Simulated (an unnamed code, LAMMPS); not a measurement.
# Settings and their price: ionic liquid ethylammonium Br- at 490 K (144 atoms)

Density of this cell: 1.49 g/cm³. The cell holds 144 atoms: 24 C, 12 N, 96 H and 12 Br. Cell: a = 11.905 Å, b = 11.905 Å, c = 11.905 Å, α = 90.0°, β = 90.0°, γ = 90.0°. 12 ethylammonium, 12 Br- placed at random, at 1.49 g/cm³; overlaps pushed apart, then 10 ps at 700 K with Joung-Cheatham ions (J. Phys. Chem. B 112, 9020 (2008)); MMFF94 bonds, angles, torsions, charges and radii (Halgren, J. Comput. Chem. 17, 490 (1996)) in harmonic and 12-6 forms; charges of ions scaled by 0.8. Snapshot after 30 ps at 490 K and fixed volume.

Geometry: as built.

Reference run: Kohn-Sham DFT, PBE+D3(BJ), PAW (set soft_2), plane waves (unnamed code), cutoff 420 eV, Γ point, fixed occupations.

| Quantity | Value |
| --- | --- |
| r.m.s. force component | 1.076 eV/Å |
| pressure | 0.7793 GPa |
| gap (highest filled to lowest empty level) | 3.517 eV |
| SCF cycles | 9 |
| time | 8.3 s on 4 threads of AMD EPYC 9R45, shared host |

Variants, in no order:
A. k-mesh 2×2×2
B. dispersion off
C. functional LDA (no dispersion)
D. functional revPBE+D3(BJ)

Q: Order the variants from the smallest to the largest r.m.s. change of the forces.

A, B, D, C.

```tsv
variant	Δ force, r.m.s. (meV/Å)	share of r.m.s. force (%)
A. k-mesh 2×2×2	2.20	0.205
B. dispersion off	4.38	0.407
D. functional revPBE+D3(BJ)	61.8	5.74
C. functional LDA (no dispersion)	233	21.6
```

[Logs are printed without paths, hosts, clocks, repeated set-up lines and the standing remarks that a program may print on its own settings, such as how far it seeks lower states.]

[Hosts, paths, dates, database ids (printed as entryN), source tags and the programs' standing remarks are cut or masked in the printed files.]

[The MMFF94 radii named for the starting cell were scaled by 0.96; in molecules described by MMFF94, hydrogen bound to N, O or S took a small fixed 12-6 site in their place.]
